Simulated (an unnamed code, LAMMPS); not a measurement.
## A vacancy of Si at several sites of amorphous SiO1.9 (78 atoms)

At which site of amorphous SiO1.9 (78 atoms) does a vacancy of Si cost least, and what about the site decides it?

Main program and level: unnamed code; Kohn-Sham DFT, PBE, PAW (set soft_2), plane waves.

## (1) Starting point

The cell holds 78 atoms: 27 Si and 51 O. Cell: a = 10.502 Å, b = 10.502 Å, c = 10.502 Å, α = 90.0°, β = 90.0°, γ = 90.0°. 78 atoms (27 Si, 51 O) placed at random at 2.26 g/cm³, melted at 5000 K for 10 ps at fixed volume with the Tersoff Si-O potential (Munetoh et al., Comput. Mater. Sci. 39, 334 (2007)). Quenched from 5000 K to 500 K at 20 K/ps and fixed volume, annealed at 2000 K for 50 ps, held 5 ps.

What the set-up can't give: The quench rate of 20 K/ps is many orders above laboratory rates, so the cell is likely richer in defects and strain than a real sample. The starting topology of bonds comes from the classical model, and needn't be the one that DFT or experiment would give. Sampling is at Γ alone, for a cell whose shortest periodic width is 11 Å.

## (2) Single point at the start

A single point comes first, to see the forces before anything moves.

The input, input.yaml:

```yaml
crystal:
  lattice:
    - [10.5018, 0.0, 0.0]
    - [0.0, 10.5018, 0.0]
    - [0.0, 0.0, 10.5018]
  atoms:
    - { symbol: Si, position: [0.08276, 0.22032, 0.40723] }
    - { symbol: Si, position: [0.96382, 0.66925, 0.42365] }
    - { symbol: Si, position: [0.01261, 0.93477, 0.52611] }
    - { symbol: Si, position: [0.33974, 0.36517, 0.49356] }
    - { symbol: Si, position: [0.71946, 0.11755, 0.27046] }
    - { symbol: Si, position: [0.53565, 0.08485, 0.50799] }
    - { symbol: Si, position: [0.63464, 0.45042, 0.50357] }
    - { symbol: Si, position: [0.92288, 0.89158, 0.25434] }
    - { symbol: Si, position: [0.62318, 0.87761, 0.8716] }
    - { symbol: Si, position: [0.91975, 0.29861, 0.1435] }
    - { symbol: Si, position: [0.56087, 0.6313, 0.02857] }
    - { symbol: Si, position: [0.75658, 0.53467, 0.24228] }
    - { symbol: Si, position: [0.48388, 0.81644, 0.38856] }
    - { symbol: Si, position: [0.54931, 0.69673, 0.64366] }
    - { symbol: Si, position: [0.64804, 0.85743, 0.14662] }
    - { symbol: Si, position: [0.29173, 0.52211, 0.0947] }
    - { symbol: Si, position: [0.42274, 0.24804, 0.74843] }
    - { symbol: Si, position: [0.91831, 0.41873, 0.57748] }
    - { symbol: Si, position: [0.35658, 0.01203, 0.86462] }
    - { symbol: Si, position: [0.26044, 0.6166, 0.36776] }
    - { symbol: Si, position: [0.86795, 0.31648, 0.84702] }
    - { symbol: Si, position: [0.06252, 0.70771, 0.07972] }
    - { symbol: Si, position: [0.6196, 0.4715, 0.78222] }
    - { symbol: Si, position: [0.25388, 0.24431, 0.97863] }
    - { symbol: Si, position: [0.88871, 0.01226, 0.7967] }
    - { symbol: Si, position: [0.27132, 0.82205, 0.64425] }
    - { symbol: Si, position: [0.09491, 0.9982, 0.01714] }
    - { symbol: O, position: [0.94378, 0.56908, 0.53382] }
    - { symbol: O, position: [0.56726, 0.75547, 0.50331] }
    - { symbol: O, position: [0.02515, 0.25562, 0.25558] }
    - { symbol: O, position: [0.10726, 0.8426, 0.02334] }
    - { symbol: O, position: [0.99724, 0.30549, 0.50761] }
    - { symbol: O, position: [0.49797, 0.36382, 0.47122] }
    - { symbol: O, position: [0.30722, 0.37273, 0.04813] }
    - { symbol: O, position: [0.01572, 0.00325, 0.87794] }
    - { symbol: O, position: [0.34447, 0.74643, 0.39453] }
    - { symbol: O, position: [0.86331, 0.63234, 0.30437] }
    - { symbol: O, position: [0.46306, 0.95676, 0.46104] }
    - { symbol: O, position: [0.13342, 0.83313, 0.571] }
    - { symbol: O, position: [0.14616, 0.58366, 0.06956] }
    - { symbol: O, position: [0.84291, 0.0233, 0.30581] }
    - { symbol: O, position: [0.74041, 0.40392, 0.85508] }
    - { symbol: O, position: [0.6495, 0.0116, 0.17227] }
    - { symbol: O, position: [0.50741, 0.97978, 0.87134] }
    - { symbol: O, position: [0.34429, 0.16817, 0.86791] }
    - { symbol: O, position: [0.53408, 0.34359, 0.78624] }
    - { symbol: O, position: [0.2852, 0.50819, 0.47166] }
    - { symbol: O, position: [0.06473, 0.07294, 0.45995] }
    - { symbol: O, position: [0.9343, 0.30753, 0.98572] }
    - { symbol: O, position: [0.63267, 0.13776, 0.40947] }
    - { symbol: O, position: [0.59434, 0.53341, 0.64148] }
    - { symbol: O, position: [0.50076, 0.13852, 0.65711] }
    - { symbol: O, position: [0.4092, 0.60953, 0.05854] }
    - { symbol: O, position: [0.25889, 0.96133, 0.97415] }
    - { symbol: O, position: [0.96195, 0.83537, 0.4088] }
    - { symbol: O, position: [0.23724, 0.26265, 0.41889] }
    - { symbol: O, position: [0.34406, 0.32669, 0.64533] }
    - { symbol: O, position: [0.10223, 0.63125, 0.35949] }
    - { symbol: O, position: [0.67232, 0.52685, 0.38057] }
    - { symbol: O, position: [0.01482, 0.98757, 0.16207] }
    - { symbol: O, position: [0.57844, 0.58227, 0.88094] }
    - { symbol: O, position: [0.63542, 0.78265, 0.74176] }
    - { symbol: O, position: [0.15034, 0.14684, 0.03322] }
    - { symbol: O, position: [0.38553, 0.71688, 0.6483] }
    - { symbol: O, position: [0.31503, 0.53225, 0.24944] }
    - { symbol: O, position: [0.61237, 0.78031, 0.01295] }
    - { symbol: O, position: [0.84555, 0.17322, 0.79568] }
    - { symbol: O, position: [0.7662, 0.94312, 0.86782] }
    - { symbol: O, position: [0.78561, 0.82623, 0.2094] }
    - { symbol: O, position: [0.93409, 0.39058, 0.72594] }
    - { symbol: O, position: [0.98505, 0.7563, 0.19696] }
    - { symbol: O, position: [0.29543, 0.94746, 0.73572] }
    - { symbol: O, position: [0.79278, 0.22606, 0.18534] }
    - { symbol: O, position: [0.91006, 0.96629, 0.64581] }
    - { symbol: O, position: [0.8704, 0.44308, 0.18243] }
    - { symbol: O, position: [0.77309, 0.38349, 0.55354] }
    - { symbol: O, position: [0.64559, 0.56393, 0.14205] }
    - { symbol: O, position: [0.53707, 0.80616, 0.24029] }
kpoints:
  mp_grid: { grid: [1, 1, 1] }
hamiltonian:
  xc: pbe
scf:
  occupations: { method: fermi_dirac, width: 0.025 }
output:
  forces: true
```

Launch:

```console
$ dft run input.yaml --threads 4 --pin off --max-ram 8192MiB --backend cpu --events-out ev --progress --plain --runs-dir out
```

Numbers of over 12 decimals in the logs are rounded to 6 here.

Output:

```text
[...]
Pseudopotentials: kind: paw
Pseudopotential: Si, paw, valence charge 4, recommended cutoff 420 eV (normal), Si.paw
Pseudopotential: O, paw, valence charge 6, recommended cutoff 420 eV (normal), O.paw
[...]
Crystal: 78 atoms, lattice volume = 1158.220 Å³
Basis set: ecut = 420 eV, 22647 PW (Γ), exchange–correlation on 144×144×144 points (8 copies of the dense FFT grid, shifted against one another)
Bands: 285, of which v1, the nominal top of the filled ones, is band 207 counted from 1 (206 counted from 0)
Symmetry: 1 space group operations
Space group: P1 (ITA 1), of the structure as read, at distance tolerance 1.1e-4 Å
k-points: 1
[...]
Initial density: superposition of atomic densities (neutral atoms: chi_scale 0, normalization atom), corrected by the library's trained network
Initial wavefunctions: pseudopotential atomic-orbital guess
[...]
SCF iter   1: F=—  HF=-46155.147053 eV  |F-HF|=—  |Δ(HF+E_count)|=         —  Δρ=1.58e-2  dr2=1.09e1  ethr=1.77e-3  ⟨swp⟩=6.0  Hψ=1368  notcnv=0  defer=39
preconditioner: auto → Resta (q_TF=auto, 2.298 Å⁻¹)  ε∞=3.1  [insulator: Δε(μ)=0.233 eV  Ē_g=15.101 eV  σ=0.025 eV  W_gap=0.98  n_scr=250 (ndim 8)  ℏωp=22.0 eV  f_vac=0.218  D(μ)=1.68/eV (n_scr^D=0)  ε∞_Penn≈3.1]
SCF iter   2: F=—  HF=-46155.250979 eV  |F-HF|=—  |Δ(HF+E_count)|=   1.04e-1  Δρ=1.41e-2  dr2=8.06e0  ethr=1.77e-3  ⟨swp⟩=3.0  Hψ=348  notcnv=0  defer=70
SCF iter   3: F=—  HF=-46153.985256 eV  |F-HF|=—  |Δ(HF+E_count)|=    1.27e0  Δρ=7.13e-3  dr2=2.20e0  ethr=1.77e-3  ⟨swp⟩=2.0  Hψ=329  notcnv=0  defer=70
SCF iter   4: F=—  HF=-46154.866336 eV  |F-HF|=—  |Δ(HF+E_count)|=   8.81e-1  Δρ=1.56e-2  dr2=1.12e1  ethr=5.31e-4  ⟨swp⟩=4.0  Hψ=345  notcnv=0  defer=25  recentre
automatic band count: iteration 4 solves 240 bands in place of 285: the levels show a gap, and the empty bands left out lie too high to hold charge; the band table lists the bands solved (type scf.n_extra_bands for more)
SCF iter   5: F=—  HF=-46153.883801 eV  |F-HF|=—  |Δ(HF+E_count)|=   9.83e-1  Δρ=7.00e-3  dr2=2.50e0  ethr=5.31e-4  ⟨swp⟩=3.0  Hψ=295  notcnv=0  defer=22
SCF iter   6: F=—  HF=-46153.813349 eV  |F-HF|=—  |Δ(HF+E_count)|=   7.05e-2  Δρ=3.28e-3  dr2=5.95e-1  ethr=5.31e-4  ⟨swp⟩=1.0  Hψ=218  notcnv=0  defer=22
[...]
SCF iter  17: F=—  HF=-46153.794719 eV  |F-HF|=—  |Δ(HF+E_count)|=   2.20e-7  Δρ=1.94e-6  dr2=1.12e-7  ethr=8.72e-11  ⟨swp⟩=3.0  Hψ=223  notcnv=0  defer=22
SCF iter  18: F=-46153.794719 eV  HF=-46153.794719 eV  |F-HF|=1.17e-8  |Δ(HF+E_count)|=   7.87e-8  Δρ=6.89e-7  dr2=1.55e-8  ethr=2.42e-11  ⟨swp⟩=5.0  Hψ=667  notcnv=0
SCF 1 converged in 18 iterations: F = -46153.794719 eV  dr2 = 1.55e-8
[...]
SCF converged after 18 iterations
Free energy (F): -46153.794719 eV
Harris-Foulkes:  -46153.794719 eV  (|F-HF|=1.17e-8)
Internal energy: -46153.755215 eV  (E = F + TS)
E sigma→0 (E₀):  -46153.774967 eV
Entropy (-TS):   -0.039504 eV (-0.506 meV/atom)
Fermi energy:    6.095701 eV
--- Per-component energies (eV) ---
[...]
Σ components = -46153.794719   (vs F -46153.794719, Δ=0.00e0)
--- Forces (eV/Å), atoms counted from 1 ---
  atom   1  Si    -0.51733297     1.06840117    -1.26616321
  atom   2  Si     0.27635101    -1.49169072    -4.93508699
  atom   3  Si     1.21931650     2.15957314     1.44210748
  atom   4  Si    -0.81031637    -0.77181884     0.11890988
[...]
atom  78  O     -1.17216483    -0.64573846     1.23936742
  max |Σ_I F_I| component: 3.65e-5 eV/Å
```

Wall time 14 s (4 threads of Arm Neoverse V1, shared host); peak memory 1.2 GiB; 42 s of CPU time.

The r.m.s. force at the start is 1.7 eV/Å.

## (3) Relaxation

The atoms are relaxed in the fixed cell, aiming at the force tolerance of the input.

The input, input.yaml:

```yaml
crystal:
  lattice:
    - [10.5018, 0.0, 0.0]
    - [0.0, 10.5018, 0.0]
    - [0.0, 0.0, 10.5018]
  atoms:
    [... the 78 atom lines of step 2 ...]
kpoints:
  mp_grid: { grid: [1, 1, 1] }
hamiltonian:
  xc: pbe
scf:
  occupations: { method: fermi_dirac, width: 0.025 }
output:
  forces: true
relax:
  f_tol: 0.05
  max_steps: 120
```

Output:

```text
[...]
Crystal: 78 atoms, lattice volume = 1158.220 Å³
Basis set: ecut = 420 eV, 22647 PW (Γ), exchange–correlation on 144×144×144 points (8 copies of the dense FFT grid, shifted against one another)
Bands: 285, of which v1, the nominal top of the filled ones, is band 207 counted from 1 (206 counted from 0)
Symmetry: 1 space group operations
[...]
k-points: 1
[...]
SCF iter   1: F=—  HF=-46155.147053 eV  |F-HF|=—  |Δ(HF+E_count)|=         —  Δρ=1.58e-2  dr2=1.09e1  ethr=1.77e-3  ⟨swp⟩=6.0  Hψ=1368  notcnv=0  defer=39
[...]
SCF iter  12: F=—  HF=-46153.794705 eV  |F-HF|=—  |Δ(HF+E_count)|=   2.29e-5  Δρ=5.72e-5  dr2=1.26e-4  ethr=4.74e-8  ⟨swp⟩=2.0  Hψ=330  notcnv=0  defer=67
SCF iter  13: F=-46153.794681 eV  HF=-46153.794710 eV  |F-HF|=2.95e-5  |Δ(HF+E_count)|=   4.71e-6  Δρ=3.42e-5  dr2=4.92e-5  ethr=1.51e-8  ⟨swp⟩=2.0  Hψ=666  notcnv=0
SCF 1 converged in 13 iterations: F = -46153.794681 eV  dr2 = 4.92e-5
[...]
relax step   1: F+E_penalty+E_count = -46153.79468054 eV  Δ(F+E_penalty+E_count) = +0.000e0 eV  max|allowed force component| = 5.362e0 eV/Å  Δτ_max = 0.0000 Å  (13 SCF iters, dr2 threshold 6.25e-5 eV, accepted)
[...]
relax step   2: F+E_penalty+E_count = -46160.06568283 eV  Δ(F+E_penalty+E_count) = -6.271e0 eV  max|allowed force component| = 4.041e0 eV/Å  Δτ_max = 0.1967 Å  (14 SCF iters, dr2 threshold 1.00e-4 eV, accepted)
[...]
relax step   3: F+E_penalty+E_count = -46164.54092364 eV  Δ(F+E_penalty+E_count) = -4.475e0 eV  max|allowed force component| = 2.930e0 eV/Å  Δτ_max = 0.1979 Å  (16 SCF iters, dr2 threshold 1.00e-4 eV, accepted)
relax step   4: F+E_penalty+E_count = -46167.08553288 eV  Δ(F+E_penalty+E_count) = -2.545e0 eV  max|allowed force component| = 1.455e0 eV/Å  Δτ_max = 0.1949 Å  (17 SCF iters, dr2 threshold 1.00e-4 eV, accepted)
relax step   5: F+E_penalty+E_count = -46168.95584628 eV  Δ(F+E_penalty+E_count) = -1.870e0 eV  max|allowed force component| = 1.660e0 eV/Å  Δτ_max = 0.1991 Å  (16 SCF iters, dr2 threshold 1.00e-4 eV, accepted)
relax step   6: F+E_penalty+E_count = -46170.15817773 eV  Δ(F+E_penalty+E_count) = -1.202e0 eV  max|allowed force component| = 7.815e-1 eV/Å  Δτ_max = 0.1969 Å  (14 SCF iters, dr2 threshold 1.00e-4 eV, accepted)
relax step   7: F+E_penalty+E_count = -46171.19844378 eV  Δ(F+E_penalty+E_count) = -1.040e0 eV  max|allowed force component| = 8.497e-1 eV/Å  Δτ_max = 0.1991 Å  (15 SCF iters, dr2 threshold 1.00e-4 eV, accepted)
relax step   8: F+E_penalty+E_count = -46172.04276426 eV  Δ(F+E_penalty+E_count) = -8.443e-1 eV  max|allowed force component| = 7.672e-1 eV/Å  Δτ_max = 0.2000 Å  (13 SCF iters, dr2 threshold 1.00e-4 eV, accepted)
relax step   9: F+E_penalty+E_count = -46172.72388997 eV  Δ(F+E_penalty+E_count) = -6.811e-1 eV  max|allowed force component| = 7.210e-1 eV/Å  Δτ_max = 0.1948 Å  (8 SCF iters, dr2 threshold 1.00e-4 eV, accepted)
relax step  10: F+E_penalty+E_count = -46173.11392618 eV  Δ(F+E_penalty+E_count) = -3.900e-1 eV  max|allowed force component| = 4.200e-1 eV/Å  Δτ_max = 0.1948 Å  (6 SCF iters, dr2 threshold 1.00e-4 eV, accepted)
relax step  11: F+E_penalty+E_count = -46173.33154697 eV  Δ(F+E_penalty+E_count) = -2.176e-1 eV  max|allowed force component| = 7.634e-1 eV/Å  Δτ_max = 0.2000 Å  (7 SCF iters, dr2 threshold 5.98e-5 eV, accepted)
relax step  12: F+E_penalty+E_count = -46173.47021055 eV  Δ(F+E_penalty+E_count) = -1.387e-1 eV  max|allowed force component| = 8.256e-1 eV/Å  Δτ_max = 0.1076 Å  (6 SCF iters, dr2 threshold 1.00e-4 eV, accepted)
relax step  13: F+E_penalty+E_count = -46173.56771485 eV  Δ(F+E_penalty+E_count) = -9.750e-2 eV  max|allowed force component| = 5.133e-1 eV/Å  Δτ_max = 0.0805 Å  (6 SCF iters, dr2 threshold 1.00e-4 eV, accepted)
relax step  14: F+E_penalty+E_count = -46173.67064550 eV  Δ(F+E_penalty+E_count) = -1.029e-1 eV  max|allowed force component| = 5.949e-1 eV/Å  Δτ_max = 0.0966 Å  (6 SCF iters, dr2 threshold 1.00e-4 eV, accepted)
relax step  15: F+E_penalty+E_count = -46173.74126733 eV  Δ(F+E_penalty+E_count) = -7.062e-2 eV  max|allowed force component| = 2.192e-1 eV/Å  Δτ_max = 0.0694 Å  (6 SCF iters, dr2 threshold 1.00e-4 eV, accepted)
relax step  16: F+E_penalty+E_count = -46173.77265810 eV  Δ(F+E_penalty+E_count) = -3.139e-2 eV  max|allowed force component| = 3.016e-1 eV/Å  Δτ_max = 0.2000 Å  (7 SCF iters, dr2 threshold 6.52e-6 eV, accepted)
relax step  17: F+E_penalty+E_count = -46173.80619732 eV  Δ(F+E_penalty+E_count) = -3.354e-2 eV  max|allowed force component| = 1.171e-1 eV/Å  Δτ_max = 0.0359 Å  (6 SCF iters, dr2 threshold 1.24e-5 eV, accepted)
[...]
relax step  18: F+E_penalty+E_count = -46173.81195020 eV  Δ(F+E_penalty+E_count) = -5.753e-3 eV  max|allowed force component| = 4.783e-2 eV/Å  Δτ_max = 0.0198 Å  (7 SCF iters, accepted)
SCF converged after 7 iterations
Free energy (F): -46173.811950 eV
[...]
Internal energy: -46173.811950 eV  (E = F + TS)
E sigma→0 (E₀):  -46173.811950 eV
Fermi energy:    5.195814 eV
[...]
Σ components = -46173.811950   (vs F -46173.811950, Δ=0.00e0)
--- Forces (eV/Å), atoms counted from 1 ---
  atom   1  Si    -0.01704071    -0.01100198    -0.01210286
  atom   2  Si    -0.01263226     0.00726034    -0.00395095
  atom   3  Si     0.01674216     0.01583033    -0.01131725
  atom   4  Si    -0.00688303    -0.02075247     0.01051320
[...]
atom  78  O      0.00745508    -0.00511908     0.01266482
  max |Σ_I F_I| component: 5.05e-5 eV/Å
--- Relaxed structure (18 steps of the walk, 18 accepted, 0 SCFs on fresh bases) ---
  F+E_penalty+E_count = -46173.81195020 eV   max|allowed force component| = 4.783e-2 eV/Å
  atoms:
    - { symbol: Si, position: [0.067312, 0.213703, 0.399837] }
    - { symbol: Si, position: [0.978285, 0.662023, 0.440439] }
    - { symbol: Si, position: [0.034041, 0.941108, 0.546189] }
    - { symbol: Si, position: [0.343727, 0.308780, 0.475055] }
[...]
- { symbol: O, position: [0.575966, 0.790860, 0.263694] }
```

Elapsed: 2.4 min, on 4 threads; peak memory 1.3 GiB; 9.1 min of CPU time.

The relaxation converged after 18 steps, 20.0 eV below its start, with a largest force component of 0.048 eV/Å.

(Continued in part 2 of 4.)

[Logs are printed without paths, hosts, clocks, repeated set-up lines and the standing remarks that a program may print on its own settings, such as how far it seeks lower states.]

[Hosts, paths, dates, database ids (printed as entryN), source tags and the programs' standing remarks are cut or masked in the printed files.]
